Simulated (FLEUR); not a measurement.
# GdS: which magnetic order is lowest

Aim: find out whether GdS carries moments, and which collinear order costs least.

Calculated with FLEUR MaX-R8.1; PBE with U = 6.7 eV, J = 0.7 eV on Gd f; all-electron FLAPW, Dirac cores, scalar-relativistic bands.

## Step 1: The structure

It takes space group Fm-3m (No. 225, cubic). Conventional cell: a = 5.591 Å, b = 5.591 Å, c = 5.591 Å, α = 90.00°, β = 90.00°, γ = 90.00°. Nearest to Gd lie 6 S at 2.80 Å. Nearest to S lie 6 Gd at 2.80 Å. Farther neighbours and most contacts between anions are not listed.

The cell comes from a database of computed structures and need not be the stable phase.

## Step 2: Run 1 (ferro +)

The parallel start comes first: it shows whether parallel moments hold. A Hubbard U acts on the open shell, since semilocal functionals spread its electrons too much.

The file n_mmp_mat seeds the f occupations with whole cubic orbitals by Hund's first rule, so that the U acts from the first pass. inpgen writes inp.xml from crystal.txt; cutoffs, mixing, functional, smearing and local orbitals are then set in the file. The k list default-1 (kpts.xml, not shown) is a Γ-centred 6×6×6 mesh; where the ranks do not divide the number of points, some are split in two of half the weight.

inp.xml

```
<?xml version="1.0" encoding="UTF-8" standalone="no"?>
<fleurInput fleurInputVersion="0.39">
   <comment>
      GdS
   </comment>
   <calculationSetup>
      <cutoffs Kmax="3.69" Gmax="11.1" GmaxXC="11.1" numbands="0"/>
      <scfLoop itmax="130" minDistance="0.0001" maxIterBroyd="15" imix="Anderson" alpha="0.05" precondParam="0.0" spinf="2.0" sdNocoIR="T"/>
      <coreElectrons ctail="T" frcor="F" kcrel="0" coretail_lmax="0"/>
      <xcFunctional name="pbe" relativisticCorrections="F"/>
      <magnetism jspins="2"/>
      <soc l_soc="F" theta="0.0" phi="0.0" spav="F"/>
      <expertModes spex="0" secvar="F"/>
      <geometryOptimization l_f="F" forcealpha="1.0" forcemix="BFGS" epsdisp="0.00001" epsforce="0.00001"/>
      <ldaU l_linMix="F" mixParam="0.05" spinf="1.0"/>
   </calculationSetup>
   <cell>
      <bzIntegration valenceElectrons="24.0" mode="hist" fermiSmearingEnergy="0.00183747">
         <kPointListSelection listName="default-1"/>
         <xi:include xmlns:xi="http://www.w3.org/2001/XInclude" href="kpts.xml"> </xi:include>
      </bzIntegration>
      <xi:include xmlns:xi="http://www.w3.org/2001/XInclude" href="sym.xml"> </xi:include>
      <bulkLattice scale="1.0">
         <bravaisMatrix>
            <row-1>    0.0000000000000000     5.2829153233779733     5.2829153233779733</row-1>
            <row-2>    5.2829153233779733     0.0000000000000000     5.2829153233779733</row-2>
            <row-3>    5.2829153233779733     5.2829153233779733     0.0000000000000000</row-3>
         </bravaisMatrix>
      </bulkLattice>
   </cell>
   <atomSpecies>
      <species name="Gadolinium7.000" element="Gd" atomicNumber="64">
         <mtSphere radius="2.8" gridPoints="925" logIncrement="0.014"/>
         <atomicCutoffs lmax="10" lnonsphr="8"/>
         <electronConfig flipSpins="F">
            <coreConfig>(1s1/2) (2s1/2) (2p1/2) (2p3/2) (3s1/2) (3p1/2) (3p3/2) (4s1/2) (3d3/2) (3d5/2) (4p1/2) (4p3/2) (4d3/2) (4d5/2)</coreConfig>
            <valenceConfig>(5s1/2) (5p1/2) (5p3/2) (6s1/2) (4f5/2) (4f7/2) (5d3/2) (5d5/2)</valenceConfig>
            <stateOccupation state="(4f5/2)" spinUp="2.5" spinDown="0.5"/>
            <stateOccupation state="(4f7/2)" spinUp="4.0" spinDown="0.0"/>
            <stateOccupation state="(5d3/2)" spinUp="0.4" spinDown="0.0"/>
            <stateOccupation state="(5d5/2)" spinUp="0.6" spinDown="0.0"/>
         </electronConfig>
         <energyParameters s="6" p="6" d="5" f="4"/>
         <ldaU l="3" U="6.7" J="0.7" l_amf="F"/>
         <lo type="SCLO" l="0" n="5" eDeriv="0"/>
         <lo type="SCLO" l="1" n="5" eDeriv="0"/>
      </species>
      <species name="Sulfur (S)" element="S" atomicNumber="16">
         <mtSphere radius="2.03" gridPoints="671" logIncrement="0.017"/>
         <atomicCutoffs lmax="8" lnonsphr="6"/>
         <electronConfig flipSpins="F">
            <coreConfig>(1s1/2) (2s1/2) (2p1/2) (2p3/2)</coreConfig>
            <valenceConfig>(3s1/2) (3p1/2) (3p3/2)</valenceConfig>
            <stateOccupation state="(3p1/2)" spinUp="0.666667" spinDown="0.666667"/>
            <stateOccupation state="(3p3/2)" spinUp="1.333333" spinDown="1.333333"/>
         </electronConfig>
         <energyParameters s="3" p="3" d="3" f="4"/>
      </species>
   </atomSpecies>
   <atomGroups>
      <atomGroup species="Gadolinium7.000">
         <relPos label="                   1">.0000000000 .0000000000 .0000000000</relPos>
         <force calculate="T" relaxXYZ="TTT"/>
      </atomGroup>
      <atomGroup species="Sulfur (S)">
         <relPos label="                   2">1.000/2.000 1.000/2.000 1.000/2.000</relPos>
         <force calculate="T" relaxXYZ="TTT"/>
      </atomGroup>
   </atomGroups>
   <output dos="F" band="F" slice="F">
      <bandDOS minEnergy="-.5*Htr" maxEnergy="0.5*Htr" sigma="0.015" storeEVData="T"/>
      <plotting iplot="0" polar="F">
         <plot TwoD="T" vec1="  1.0  0.0  0.0" vec2="  0.0  1.0  0.0" vec3="  0.0  0.0  1.0" zero="  0.0  0.0  0.0" file="plot"/>
      </plotting>
      <moessbauerParams electricFieldGradient="F" isomerShift="F" coreHyperfine="F" valenceHyperfine="F"/>
   </output>
</fleurInput>
```

crystal.txt

```
GdS
&input film=F cartesian=F /
0.00000000000  2.79559839630  2.79559839630
2.79559839630  0.00000000000  2.79559839630
2.79559839630  2.79559839630  0.00000000000
1.8897261246
1.0 1.0 1.0

2
64 0.00000000000  0.00000000000  0.00000000000 : 7.000
16 0.50000000000  0.50000000000  0.50000000000

&kpt div1=6 div2=6 div3=6 gamma=T /
```

Started as:

```console
$ OMP_NUM_THREADS=1 inpgen -f crystal.txt > inpgen.log  # inp.xml is then edited as shown
$ OMP_NUM_THREADS=1 mpirun -n 4 fleur_MPI > fleur.log
```

Log:

```text
Welcome to FLEUR        (www.flapw.de)
      MaX-Release 8.1          (www.max-centre.eu)

 ========== k-point set info ==========
 Selected k-point list: default-1
 k-point list type: mesh
 6 x 6 x 6
 Number of k points: 16

 ------------Calculation Setup---------------------------
 Number of MPI-tasks      :            4
 Number of PE/node        :            4
 Number of OMP-threads    :            1
 k-points in parallel     :            4
 pe's per k-point         :            1
 No of k-point loops      :            4
 Eigenvalue solver        :       lapack
 Number of basis functions:          274
 Approximate size of matrices (H+S) per k-point:         0.001 GB
 --------------------------------------------------------
 Iteration:     1   Distance:      23.64088302 me/bohr^3
 Iteration:     2   Distance:      22.59997544 me/bohr^3
 Iteration:     3   Distance:       7.23493815 me/bohr^3
 Iteration:     4   Distance:       3.40373165 me/bohr^3
 Iteration:     5   Distance:       1.40998169 me/bohr^3
 Iteration:     6   Distance:       0.26590860 me/bohr^3
 Iteration:     7   Distance:       0.26627399 me/bohr^3
 Iteration:     8   Distance:       0.07789620 me/bohr^3
 Iteration:     9   Distance:       0.02713618 me/bohr^3
 Iteration:    10   Distance:       0.01821773 me/bohr^3
 Iteration:    11   Distance:       0.00313083 me/bohr^3
 Iteration:    12   Distance:       0.00259659 me/bohr^3
 Iteration:    13   Distance:       0.00040796 me/bohr^3
 Iteration:    14   Distance:       0.00038228 me/bohr^3
 Iteration:    15   Distance:       0.00004814 me/bohr^3

 ********************************************************************
 Run finished successfully
 Stop message:
   all done
 ********************************************************************

--- out.xml (last complete iteration) ---
<iteration numberForCurrentRun="   15" overallNumber="   15">
         [... left out ...]
         <bandgap value="0.0000000000" units="eV"/>
         <sumValenceSingleParticleEnergies value="-3.4676150639" units="Htr"/>
         <FermiEnergy value="0.3862941235" units="Htr"/>
         <valenceDensity>
            <mtCharges spin="1">
               <mtCharge atomType="1" total="11.5842601" s="1.0671819" p="2.9984415" d="0.5240131" f="6.9882566"/>
               <mtCharge atomType="2" total="2.0188531" s="0.6874320" p="1.3022758" d="0.0277328" f="0.0011648"/>
            </mtCharges>
            <mtCharges spin="2">
               <mtCharge atomType="1" total="4.5200254" s="1.0596609" p="2.9763765" d="0.4174054" f="0.0600503"/>
               <mtCharge atomType="2" total="2.0597814" s="0.6921022" p="1.3413887" d="0.0252002" f="0.0009232"/>
            </mtCharges>
            <spinDependentCharge spin="1" total="15.5402652" interstitial="1.9371521" mtSpheres="13.6031132"/>
            <spinDependentCharge spin="2" total="8.4597348" interstitial="1.8799279" mtSpheres="6.5798068"/>
            <totalCharge value="24.0000000000"/>
         </valenceDensity>
         [... left out ...]
         <allElectronCharges>
            <spinDependentCharge spin="1" total="43.5402652" interstitial="1.9372655" mtSpheres="41.6029997"/>
            <spinDependentCharge spin="2" total="36.4597348" interstitial="1.8800428" mtSpheres="34.5796920"/>
            <totalCharge value="79.9999999874"/>
         </allElectronCharges>
         <magneticMomentsInMTSpheres units="muBohr">
            <globalMagMoment atomType="1" vec="0.00000   0.00000   7.06424"/>
            <localMagMoment atomType="1" vec="0.00000   0.00000   7.06424"/>
            <globalMagMoment atomType="2" vec="0.00000   0.00000  -0.04093"/>
            <localMagMoment atomType="2" vec="0.00000   0.00000  -0.04093"/>
         </magneticMomentsInMTSpheres>
         <moessbauerParams unitsHFF="kG" unitsIS="e/bohr^3" unitsEFG="Htr/bohr^2">
         </moessbauerParams>
         <totalEnergy value="   -11679.8973471978" units="Htr">
            <sumOfEigenvalues value="    -7162.7061551704">
               <coreElectrons value="-7159.2385401065"/>
               <valenceElectrons value="-3.4676150639"/>
            </sumOfEigenvalues>
            <densityCoulombPotentialIntegral value="-19504.6258103040"/>
            <densityEffectivePotentialIntegral value="-19865.2310597726"/>
            <chargeDenXCDenIntegral value="-276.1582280596"/>
            <FockExchangeEnergyValence value="0.0000000000"/>
            <FockExchangeEnergyCore value="0.0000000000"/>
            <atomTypeDependentContributions atomType="1">
               <electronNucleiInteractionDifferentMTs value="13843.5279047669"/>
               <MadelungTerm value="-30.9028995443"/>
            </atomTypeDependentContributions>
            <atomTypeDependentContributions atomType="2">
               <electronNucleiInteractionDifferentMTs value="470.8386405989"/>
               <MadelungTerm value="-9.4508950132"/>
            </atomTypeDependentContributions>
            <dftUCorrection value="-0.7692213348"/>
            <tkbTimesEntropy value="0.0001576214"/>
            <freeEnergy value="-11679.8975048193"/>
            <extrapolationTo0K value="-11679.8974260085"/>
         </totalEnergy>
         <ldaUDensityMatrix>
            <densityMatrixFor spin="1" atomType="1" uIndex="1" l="3" U="6.70000000" J="0.70000000">
               (+0.99926,+0.00000) (+0.00000,+0.00000) (+0.00000,+0.00000) (+0.00000,+0.00000) (+0.00194,+0.00000) (+0.00000,+0.00000) (+0.00000,+0.00000)
               (+0.00000,+0.00000) (+0.99622,+0.00000) (+0.00000,+0.00000) (+0.00000,+0.00000) (+0.00000,+0.00000) (+0.00053,+0.00000) (+0.00000,+0.00000)
               (+0.00000,+0.00000) (+0.00000,+0.00000) (+0.99826,+0.00000) (+0.00000,+0.00000) (+0.00000,+0.00000) (+0.00000,+0.00000) (+0.00194,+0.00000)
               (+0.00000,+0.00000) (+0.00000,+0.00000) (+0.00000,+0.00000) (+1.00077,+0.00000) (+0.00000,+0.00000) (+0.00000,+0.00000) (+0.00000,+0.00000)
               (+0.00194,+0.00000) (+0.00000,+0.00000) (+0.00000,+0.00000) (+0.00000,+0.00000) (+0.99826,+0.00000) (+0.00000,+0.00000) (+0.00000,+0.00000)
               (+0.00000,+0.00000) (+0.00053,+0.00000) (+0.00000,+0.00000) (+0.00000,+0.00000) (+0.00000,+0.00000) (+0.99622,+0.00000) (+0.00000,+0.00000)
               (+0.00000,+0.00000) (+0.00000,+0.00000) (+0.00194,+0.00000) (+0.00000,+0.00000) (+0.00000,+0.00000) (+0.00000,+0.00000) (+0.99926,+0.00000)
            </densityMatrixFor>
            <densityMatrixFor spin="2" atomType="1" uIndex="1" l="3" U="6.70000000" J="0.70000000">
               (+0.01047,+0.00000) (+0.00000,+0.00000) (+0.00000,+0.00000) (+0.00000,+0.00000) (+0.00416,+0.00000) (+0.00000,+0.00000) (+0.00000,+0.00000)
               (+0.00000,+0.00000) (+0.00439,+0.00000) (+0.00000,+0.00000) (+0.00000,+0.00000) (+0.00000,+0.00000) (+0.00070,+0.00000) (+0.00000,+0.00000)
               (+0.00000,+0.00000) (+0.00000,+0.00000) (+0.00832,+0.00000) (+0.00000,+0.00000) (+0.00000,+0.00000) (+0.00000,+0.00000) (+0.00416,+0.00000)
               (+0.00000,+0.00000) (+0.00000,+0.00000) (+0.00000,+0.00000) (+0.01369,+0.00000) (+0.00000,+0.00000) (+0.00000,+0.00000) (+0.00000,+0.00000)
               (+0.00416,+0.00000) (+0.00000,+0.00000) (+0.00000,+0.00000) (+0.00000,+0.00000) (+0.00832,+0.00000) (+0.00000,+0.00000) (+0.00000,+0.00000)
               (+0.00000,+0.00000) (+0.00070,+0.00000) (+0.00000,+0.00000) (+0.00000,+0.00000) (+0.00000,+0.00000) (+0.00439,+0.00000) (+0.00000,+0.00000)
               (+0.00000,+0.00000) (+0.00000,+0.00000) (+0.00416,+0.00000) (+0.00000,+0.00000) (+0.00000,+0.00000) (+0.00000,+0.00000) (+0.01047,+0.00000)
            </densityMatrixFor>
         </ldaUDensityMatrix>
         <ldaUDensityMatrixConvergence>
            <distance spin="1" distance="0.000000"/>
            <distance spin="2" distance="0.000001"/>
         </ldaUDensityMatrixConvergence>
         <densityConvergence units="me/bohr^3">
            <chargeDensity spin="1" distance="0.0000373646"/>
            <chargeDensity spin="2" distance="0.0000239186"/>
            <overallChargeDensity distance="0.0000402422"/>
            <spinDensity distance="0.0000481351"/>
         </densityConvergence>
      </iteration>
```

The job ended after 9.7 s (4 MPI ranks of Intel Xeon Platinum 8488C (Sapphire Rapids), shared host; peak memory 0.21 GiB; 38 s of CPU time).

Numbers from this step:

```yaml
free_energy: -317826.2023 eV
program_s_band_gap_on_this_mesh_in_a_metal_only_a_level_spacing: 0 eV
magnetization: 7.080 μB
final_state: ferromagnetic
largest_moment: 7.064 μB
```

After 15 cycles the largest moment stands at 7.06 μB.

(Part 1 of 3 ends here.)

[Logs and program files are shortened in this print: banners, set-up blocks, solver, clock and traceback lines can be left out without a mark of their own.]

[Logs are printed without paths, hosts, clocks, repeated set-up lines and the standing remarks that a program may print on its own settings, such as how far it seeks lower states.]

[Hosts, paths, dates, database ids (printed as entryN), source tags and the programs' standing remarks are cut or masked in the printed files.]

[Where a cell is said to come from a database of computed structures, the database is the Materials Project.]
